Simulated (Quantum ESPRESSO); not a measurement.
# PbF2 (Fluorocronite): functionals and potentials for phonons, part 3 of 5

Aim: how far do the phonons of PbF2 (Fluorocronite) hang on the functional and the potentials?

Quantum ESPRESSO 7.5; DFT LDA, scalar-relativistic, plane waves, PseudoDojo norm-conserving pseudopotentials.

So far, mean static dielectric tensor (ions relaxed, fixed cell): step 6 (zone-centre analysis) 22.3.

The database entry behind the starting cell differs from later determinations by our own check (0.1 to 0.3 % short, probably kX units), so it need not match the best structure at ambient conditions.

### 9. Self-consistent run for the response, PBE, PseudoDojo NC

Level of this step: DFT PBE, scalar-relativistic, plane waves, PseudoDojo norm-conserving pseudopotentials (Quantum ESPRESSO).

Contents of scf.in:

```
&CONTROL
  calculation = 'scf'
  prefix      = 'x'
  outdir      = './tmp'
  pseudo_dir  = './pseudo'
  tprnfor     = .true.
  tstress     = .true.
/
&SYSTEM
  ibrav       = 2
  celldm(1)   = 11.33851219
  nat         = 3
  ntyp        = 2
  ecutwfc     = 84.0
  occupations = 'fixed'
  nbnd        = 16
/
&ELECTRONS
  conv_thr         = 1.0d-12
  mixing_beta      = 0.7
  electron_maxstep = 100
/
ATOMIC_SPECIES
 Pb    207.2000  Pb.upf
 F      18.9984  F.upf
ATOMIC_POSITIONS crystal
 Pb     0.000000000   0.000000000   0.000000000
 F      0.750000000   0.750000000   0.750000000
 F      0.250000000   0.250000000   0.250000000
K_POINTS automatic
 8 8 8 0 0 0
```

Run with:

```
$ OMP_NUM_THREADS=1 mpirun -n 4 pw.x -nk 4 -in scf.in > scf.out
```

What it wrote:

```text
[banners, grids, parts of the stress and lines that vanish by symmetry left out]
[banner, memory and clock lines left out]
Program PWSCF v.7.5

[...]
kinetic-energy cutoff     =      84.0000  Ry
     charge density cutoff     =     336.0000  Ry
     scf convergence threshold =      1.0E-12
[...]
Exchange-correlation= PBE
                           (   1   4   3   4   0   0   0)
[...]
48 Sym. Ops., with inversion, found
[...]
number of k points=    29
[...]
End of self-consistent calculation
[...]
highest occupied, lowest unoccupied level (ev):     4.7151    9.1466
!    total energy              =    -239.56846071 Ry
[...]
convergence has been achieved in  18 iterations
[...]
atom    1 type  1   force =    -0.00000000   -0.00000000    0.00000000
     atom    2 type  2   force =     0.00000000    0.00000000    0.00000000
     atom    3 type  2   force =     0.00000000    0.00000000    0.00000000
     Total force =     0.000000     Total SCF correction =     0.000000
[...]
total   stress  (Ry/bohr**3)                   (kbar)     P=       -0.04
[...]
XML data file, charge density, pseudopotentials, collected wavefunctions
```

Elapsed: 8.9 s, on 4 MPI ranks of AMD EPYC 9B45 (Zen 5), shared host.

Numbers from this step:

| Property | Result |
| --- | --- |
| pressure | -0.004 GPa |
| gap on the k-mesh | 4.431 eV |

### 10. Linear response at Γ, PBE, PseudoDojo NC

It starts from a fresh copy of the ground state of step 9.

Contents of ph.in:

```
phonons
&INPUTPH
  prefix = 'x'
  outdir = './tmp'
  fildyn = 'g.dyn'
  tr2_ph = 1.0d-18
  epsil  = .true.
/
0.000000000000 0.000000000000 0.000000000000
```

Run with:

```
$ OMP_NUM_THREADS=1 mpirun -n 4 ph.x -nk 4 -in ph.in > ph.out
```

What it wrote:

```text
[banners, grids, parts of the stress and lines that vanish by symmetry left out]
[banner, memory and clock lines left out]
Program PHONON v.7.5

[...]
Exchange-correlation= PBE
                           (   1   4   3   4   0   0   0)
[...]
kinetic-energy cut-off    =      84.0000  Ry
     charge density cut-off    =     336.0000  Ry
     convergence threshold     =      1.0E-18
[...]
Exchange-correlation= PBE
                           (   1   4   3   4   0   0   0)
[...]
q = (   0.0000000   0.0000000   0.0000000 )
     49 Sym.Ops. (with q -> -q+G )
     G cutoff = 1094.1873  (  38013 G-vectors)     FFT grid: ( 48, 48, 48)
     number of k points=    29
[...]
Mode symmetry, O_h (m-3m)  point group:
[...]
Dielectric constant
[...]
End of electric fields calculation
          Dielectric constant in cartesian axis
          (       3.271677913       0.000000000      -0.000000000 )
[...]
Effective charges Sum: Mean:        0.00049
[...]
Effective charges (d Force / dE) in cartesian axis with asr applied:
           atom    1  Pb    Mean Z*:        3.14822
[...]
atom    2  F     Mean Z*:       -1.57411
[...]
atom    3  F     Mean Z*:       -1.57411
[...]
q = (    0.000000000   0.000000000   0.000000000 )
[...]
freq (    1) =      -0.044006 [THz] =      -1.467895 [cm-1]
     freq (    2) =      -0.044006 [THz] =      -1.467895 [cm-1]
     freq (    3) =      -0.044006 [THz] =      -1.467895 [cm-1]
     freq (    4) =       3.010453 [THz] =     100.417918 [cm-1]
     freq (    5) =       3.010453 [THz] =     100.417918 [cm-1]
     freq (    6) =       3.010453 [THz] =     100.417918 [cm-1]
     freq (    7) =       7.142971 [THz] =     238.263863 [cm-1]
     freq (    8) =       7.142971 [THz] =     238.263863 [cm-1]
     freq (    9) =       7.142971 [THz] =     238.263863 [cm-1]
[...]
Mode symmetry, O_h (m-3m)  point group:
     freq (   1-   3) =         -1.5  [cm-1]   --> T_1u G_15  G_4- I
     freq (   4-   6) =        100.4  [cm-1]   --> T_1u G_15  G_4- I
     freq (   7-   9) =        238.3  [cm-1]   --> T_2g G_25' G_5+ R
```

The job ended after 2.5 min (4 MPI ranks).

Numbers from this step:

```
miss of the charge sum rule                                       : 4.80e-4 e
largest acoustic frequency at the zone centre before the sum rule : -1.47 cm⁻¹
highest optical zone-centre mode (no LO-TO term)                  : 238.3 cm⁻¹
lowest optical zone-centre mode                                   : 100.4 cm⁻¹
mean high-frequency dielectric constant                           : 3.272
largest Born charge in size (third of the trace)                  : 3.148 e
```

Born charge (rows field, columns displacement), before the sum rule (e), principal values of the symmetric part by kind of site:

```csv
atom,atoms with these values,low,middle,high,mean
Pb1,1,3.15,3.15,3.15,3.15
F2,2,-1.57,-1.57,-1.57,-1.57
```

In full for F2:

```
-1.57  0.00  0.00
 0.00 -1.57  0.00
 0.00  0.00 -1.57
```

The acoustic modes at Γ come out as far as 1.5 cm⁻¹ from zero, where they should vanish, a small numerical error; the Born charges miss their sum rule by 4.8e-4 e, which is good.

### 11. Modes with the sum rule, PBE, PseudoDojo NC

Contents of dynmat.in:

```
&INPUT
  fildyn = 'g.dyn'
  asr    = 'simple'
  fileig = 'dynmat.eig'
  lperm  = .true.
/
```

Run with:

```
$ dynmat.x -in dynmat.in > dynmat.out
```

What it wrote:

```text
[banners, grids, parts of the stress and lines that vanish by symmetry left out]
[banner, memory and clock lines left out]
Program DYNMAT v.7.5

     Reading Dynamical Matrix from file g.dyn
     ...Force constants read
     ...epsilon and Z* read
     A direction for q was not specified:TO-LO splitting will be absent

     Polarizability (A^3 units)
     multiply by 0.569079 for Clausius-Mossotti correction
         9.762218   -0.000000   -0.000000
         0.000000    9.762218    0.000000
[...]
IR activities are in (D/A)^2/amu units

# mode   [cm-1]    [THz]      IR
    1     -0.00   -0.0000    0.0000
    2     -0.00   -0.0000    0.0000
[...]
8    238.29    7.1436    0.0000
    9    238.29    7.1436    0.0000

Electronic dielectric permittivity tensor (relative, adimensional)
[...]
... with zone-center polar mode contributions
[...]
-0.000000   31.140080    0.000000
        -0.000000    0.000000   31.140080

[end of the log left out, with the tail of the file of modes that dynmat.x writes under the same name]
```

It took 0.55 s on 1 thread.

Numbers from this step:

```yaml
lowest_optical_zone_centre_mode: 100.5 cm⁻¹
mean_static_dielectric_constant: 31.14
```

Unit eigenvectors of the mass-weighted matrix after the sum rule; no LO-TO term. Modes at Γ, with each element's share of the kinetic energy:

```csv
mode,frequency (cm⁻¹),symmetry,Pb %,F %
1,0.0,acoustic,85,15
2,0.0,acoustic,85,15
3,0.0,acoustic,85,15
4,100.5,T1u,15,85
5,100.5,T1u,15,85
6,100.5,T1u,15,85
7,238.3,T2g,0,100
8,238.3,T2g,0,100
9,238.3,T2g,0,100
```

Displacements in mode 6 (100.5 cm⁻¹), the largest set to 1:
```
Pb1 -0.02  0.05 -0.18
F2   0.11 -0.29  1.00
F3   0.11 -0.29  1.00
```

Displacements in mode 8 (238.3 cm⁻¹), the largest set to 1:
```
Pb1  0.00  0.00  0.00
F2   0.00  0.00  1.00
F3   0.00  0.00 -1.00
```

With PBE and PseudoDojo NC the highest optical mode lies at 238 cm⁻¹, -9.0 % from the first level, in a cell 10.1 % larger.

### 12. A frozen mode, PBE, PseudoDojo NC

The atoms are moved along one mode, by 0.015 Å at most in any Cartesian component, and the restoring forces give its frequency without the response code: a check of the response kernel of this functional.

Contents of frozen.in:

```
&CONTROL
  calculation = 'scf'
  prefix      = 'x'
  outdir      = './tmp'
  pseudo_dir  = './pseudo'
  tprnfor     = .true.
/
&SYSTEM
  ibrav       = 2
  celldm(1)   = 11.33851219
  nat         = 3
  ntyp        = 2
  ecutwfc     = 84.0
  occupations = 'fixed'
  nbnd        = 16
/
&ELECTRONS
  conv_thr         = 1.0d-11
  mixing_beta      = 0.7
  electron_maxstep = 100
/
ATOMIC_SPECIES
 Pb    207.2000  Pb.upf
 F      18.9984  F.upf
ATOMIC_POSITIONS crystal
 Pb     0.000000000   0.000000000   0.000000000
 F      0.747347727   0.752652273   0.747652342
 F      0.252652273   0.247347727   0.252347658
K_POINTS automatic
 8 8 8 0 0 0
```

Run with:

```
$ OMP_NUM_THREADS=1 mpirun -n 4 pw.x -nk 4 -in frozen.in > frozen.out
```

What it wrote:

```text
[banner, memory and clock lines left out]
Program PWSCF v.7.5

     G-vector sticks info

     bravais-lattice index     =            2
     lattice parameter (alat)  =      11.3385  a.u.
     unit-cell volume          =     364.4251 (a.u.)^3
     number of atoms/cell      =            3
     number of atomic types    =            2
     number of electrons       =        28.00
     number of Kohn-Sham states=           16
     kinetic-energy cutoff     =      84.0000  Ry
     charge density cutoff     =     336.0000  Ry
     scf convergence threshold =      1.0E-11
     mixing beta               =       0.7000
     number of iterations used =            8  plain     mixing
     Exchange-correlation= PBE
                           (   1   4   3   4   0   0   0)

     celldm(1)=  11.338512  celldm(2)=   0.000000  celldm(3)=   0.000000
     celldm(4)=   0.000000  celldm(5)=   0.000000  celldm(6)=   0.000000

     crystal axes: (cart. coord. in units of alat)
               a(1) = (  -0.500000   0.000000   0.500000 )
               a(2) = (   0.000000   0.500000   0.500000 )
               a(3) = (  -0.500000   0.500000   0.000000 )

     reciprocal axes: (cart. coord. in units 2 pi/alat)
               b(1) = ( -1.000000 -1.000000  1.000000 )
               b(2) = (  1.000000  1.000000  1.000000 )
               b(3) = ( -1.000000  1.000000 -1.000000 )

     PseudoPot. # 1 for Pb read from file:
     ./pseudo/Pb.upf
     Pseudo is Norm-conserving + core correction, Zval = 14.0
     Using radial grid of 1678 points,  6 beta functions with:
                l(1) =   0
                l(2) =   0
                l(3) =   1
                l(4) =   1
                l(5) =   2
                l(6) =   2

     PseudoPot. # 2 for F  read from file:
     ./pseudo/F.upf
     Pseudo is Norm-conserving + core correction, Zval =  7.0
     Using radial grid of  832 points,  5 beta functions with:
                l(1) =   0
                l(2) =   0
                l(3) =   1
                l(4) =   1
                l(5) =   2

     atomic species   valence    mass     pseudopotential
     Pb               14.00   207.20000     Pb( 1.00)
     F                 7.00    18.99840     F ( 1.00)

      2 Sym. Ops., with inversion, found

   Cartesian axes

     site n.     atom                  positions (alat units)
         1        Pb     tau(   1) = (   0.0000000   0.0000000   0.0000000  )
         2        F      tau(   2) = (  -0.7475000   0.7501523   0.7500000  )
         3        F      tau(   3) = (  -0.2525000   0.2498477   0.2500000  )

     number of k points=   260

     Number of k-points >= 100: set verbosity='high' to print them.

     Dense  grid:    38013 G-vectors     FFT dimensions: (  48,  48,  48)

     Initial potential from superposition of free atoms

     starting charge      27.9978, renormalised to      28.0000
     Starting wfcs are   17 randomized atomic wfcs

     per-process dynamical memory:   108.2 Mb

     Self-consistent Calculation

     iteration #  1     ecut=    84.00 Ry     beta= 0.70
     Davidson diagonalization with overlap
     ethr =  1.00E-02,  avg # of iterations =  2.0

     total energy              =    -239.32019170 Ry
     estimated scf accuracy    <       0.50794630 Ry

     iteration #  2     ecut=    84.00 Ry     beta= 0.70
     Davidson diagonalization with overlap
     ethr =  1.81E-03,  avg # of iterations =  3.0

     total energy              =    -239.42604615 Ry
     estimated scf accuracy    <       0.70261477 Ry

     iteration #  3     ecut=    84.00 Ry     beta= 0.70
     Davidson diagonalization with overlap
     ethr =  1.81E-03,  avg # of iterations =  2.0

     total energy              =    -239.56733595 Ry
     estimated scf accuracy    <       0.00320720 Ry

     iteration #  4     ecut=    84.00 Ry     beta= 0.70
     Davidson diagonalization with overlap
     ethr =  1.15E-05,  avg # of iterations =  4.0

     total energy              =    -239.56844532 Ry
     estimated scf accuracy    <       0.00097896 Ry

     iteration #  5     ecut=    84.00 Ry     beta= 0.70
     Davidson diagonalization with overlap
     ethr =  3.50E-06,  avg # of iterations =  1.1

     total energy              =    -239.56831765 Ry
     estimated scf accuracy    <       0.00026649 Ry

     iteration #  6     ecut=    84.00 Ry     beta= 0.70
     Davidson diagonalization with overlap
     ethr =  9.52E-07,  avg # of iterations =  2.1

     total energy              =    -239.56839431 Ry
     estimated scf accuracy    <       0.00003245 Ry

     iteration #  7     ecut=    84.00 Ry     beta= 0.70
     Davidson diagonalization with overlap
     ethr =  1.16E-07,  avg # of iterations =  1.0

     total energy              =    -239.56839278 Ry
     estimated scf accuracy    <       0.00000697 Ry

     iteration #  8     ecut=    84.00 Ry     beta= 0.70
     Davidson diagonalization with overlap
     ethr =  2.49E-08,  avg # of iterations =  2.6

     total energy              =    -239.56839481 Ry
     estimated scf accuracy    <       0.00000032 Ry

     iteration #  9     ecut=    84.00 Ry     beta= 0.70
     Davidson diagonalization with overlap
     ethr =  1.13E-09,  avg # of iterations =  2.0

     total energy              =    -239.56839486 Ry
     estimated scf accuracy    <          4.7E-09 Ry

     iteration # 10     ecut=    84.00 Ry     beta= 0.70
     Davidson diagonalization with overlap
     ethr =  1.67E-11,  avg # of iterations =  3.5

     total energy              =    -239.56839486 Ry
     estimated scf accuracy    <          3.9E-10 Ry

     iteration # 11     ecut=    84.00 Ry     beta= 0.70
     Davidson diagonalization with overlap
     ethr =  1.41E-12,  avg # of iterations =  2.3

     total energy              =    -239.56839486 Ry
     estimated scf accuracy    <          2.3E-11 Ry

     iteration # 12     ecut=    84.00 Ry     beta= 0.70
     Davidson diagonalization with overlap
     ethr =  1.00E-13,  avg # of iterations =  2.6

     End of self-consistent calculation

     Number of k-points >= 100: set verbosity='high' to print the bands.

     highest occupied, lowest unoccupied level (ev):     4.7291    9.1454

!    total energy              =    -239.56839486 Ry
     estimated scf accuracy    <          1.8E-12 Ry

     The total energy is the sum of the following terms:
     one-electron contribution =     -81.01570085 Ry
     hartree contribution      =      59.60992707 Ry
     xc contribution           =     -62.14030203 Ry
     ewald contribution        =    -156.02231905 Ry

     convergence has been achieved in  12 iterations

     Forces acting on atoms (cartesian axes, Ry/au):

     atom    1 type  1   force =     0.00000000    0.00000000    0.00000000
     atom    2 type  2   force =    -0.00231528   -0.00014098    0.00000479
     atom    3 type  2   force =     0.00231528    0.00014098   -0.00000479

     Total force =     0.003280     Total SCF correction =     0.000000

     XML data file, charge density, pseudopotentials, collected wavefunctions
```

Wall time 40 s (4 MPI ranks); 2.7 min of CPU time.

This step gave:

| Item | Value |
| --- | --- |
| gap on the k-mesh | 4.416 eV |
| frequency from the forces | 238.3 cm⁻¹ |
| frequency from linear response | 238.3 cm⁻¹ |

The forces give 238.3 cm⁻¹ against 238.3 cm⁻¹ from linear response after the sum rule.

### 13. A frozen mode, PBE, PseudoDojo NC

The atoms are moved along one mode, by 0.015 Å at most in any Cartesian component, and the restoring forces give its frequency without the response code: a check of the response kernel of this functional.

Changes to frozen.in since step 12:

```diff
@@ -25,5 +25,5 @@
 ATOMIC_POSITIONS crystal
- Pb     0.000000000   0.000000000   0.000000000
- F      0.747347727   0.752652273   0.747652342
- F      0.252652273   0.247347727   0.252347658
+ Pb     0.000127541  -0.000437039  -0.000479945
+ F      0.749304485   0.752382895   0.752617037
+ F      0.249304485   0.252382895   0.252617037
 K_POINTS automatic
```

What it wrote:

```text
[banners, grids, parts of the stress and lines that vanish by symmetry left out]
[banner, memory and clock lines left out]
Program PWSCF v.7.5

[...]
kinetic-energy cutoff     =      84.0000  Ry
     charge density cutoff     =     336.0000  Ry
     scf convergence threshold =      1.0E-11
[...]
Exchange-correlation= PBE
                           (   1   4   3   4   0   0   0)
[...]
number of k points=   260
[...]
End of self-consistent calculation
[...]
highest occupied, lowest unoccupied level (ev):     4.7154    9.1467
!    total energy              =    -239.56844329 Ry
[...]
convergence has been achieved in  14 iterations
[...]
atom    1 type  1   force =    -0.00031712    0.00082436    0.00027840
     atom    2 type  2   force =     0.00017117   -0.00041703   -0.00015355
     atom    3 type  2   force =     0.00014596   -0.00040733   -0.00012485
     Total force =     0.001135     Total SCF correction =     0.000001

     XML data file, charge density, pseudopotentials, collected wavefunctions
```

It took 46 s on 4 MPI ranks.

Read from the output:

```yaml
gap_on_the_k_mesh: 4.431 eV
frequency_from_the_forces: 100.6 cm⁻¹
frequency_from_linear_response: 100.5 cm⁻¹
```

The forces give 100.6 cm⁻¹ against 100.5 cm⁻¹ from linear response after the sum rule.

(Part 3 of 5 ends here.)

[Host names and launcher messages were left out of these logs when they were recorded.]

[Logs are printed without paths, hosts, clocks, repeated set-up lines and the standing remarks that a program may print on its own settings, such as how far it seeks lower states.]

[Hosts, paths, dates, database ids (printed as entryN), source tags and the programs' standing remarks are cut or masked in the printed files.]
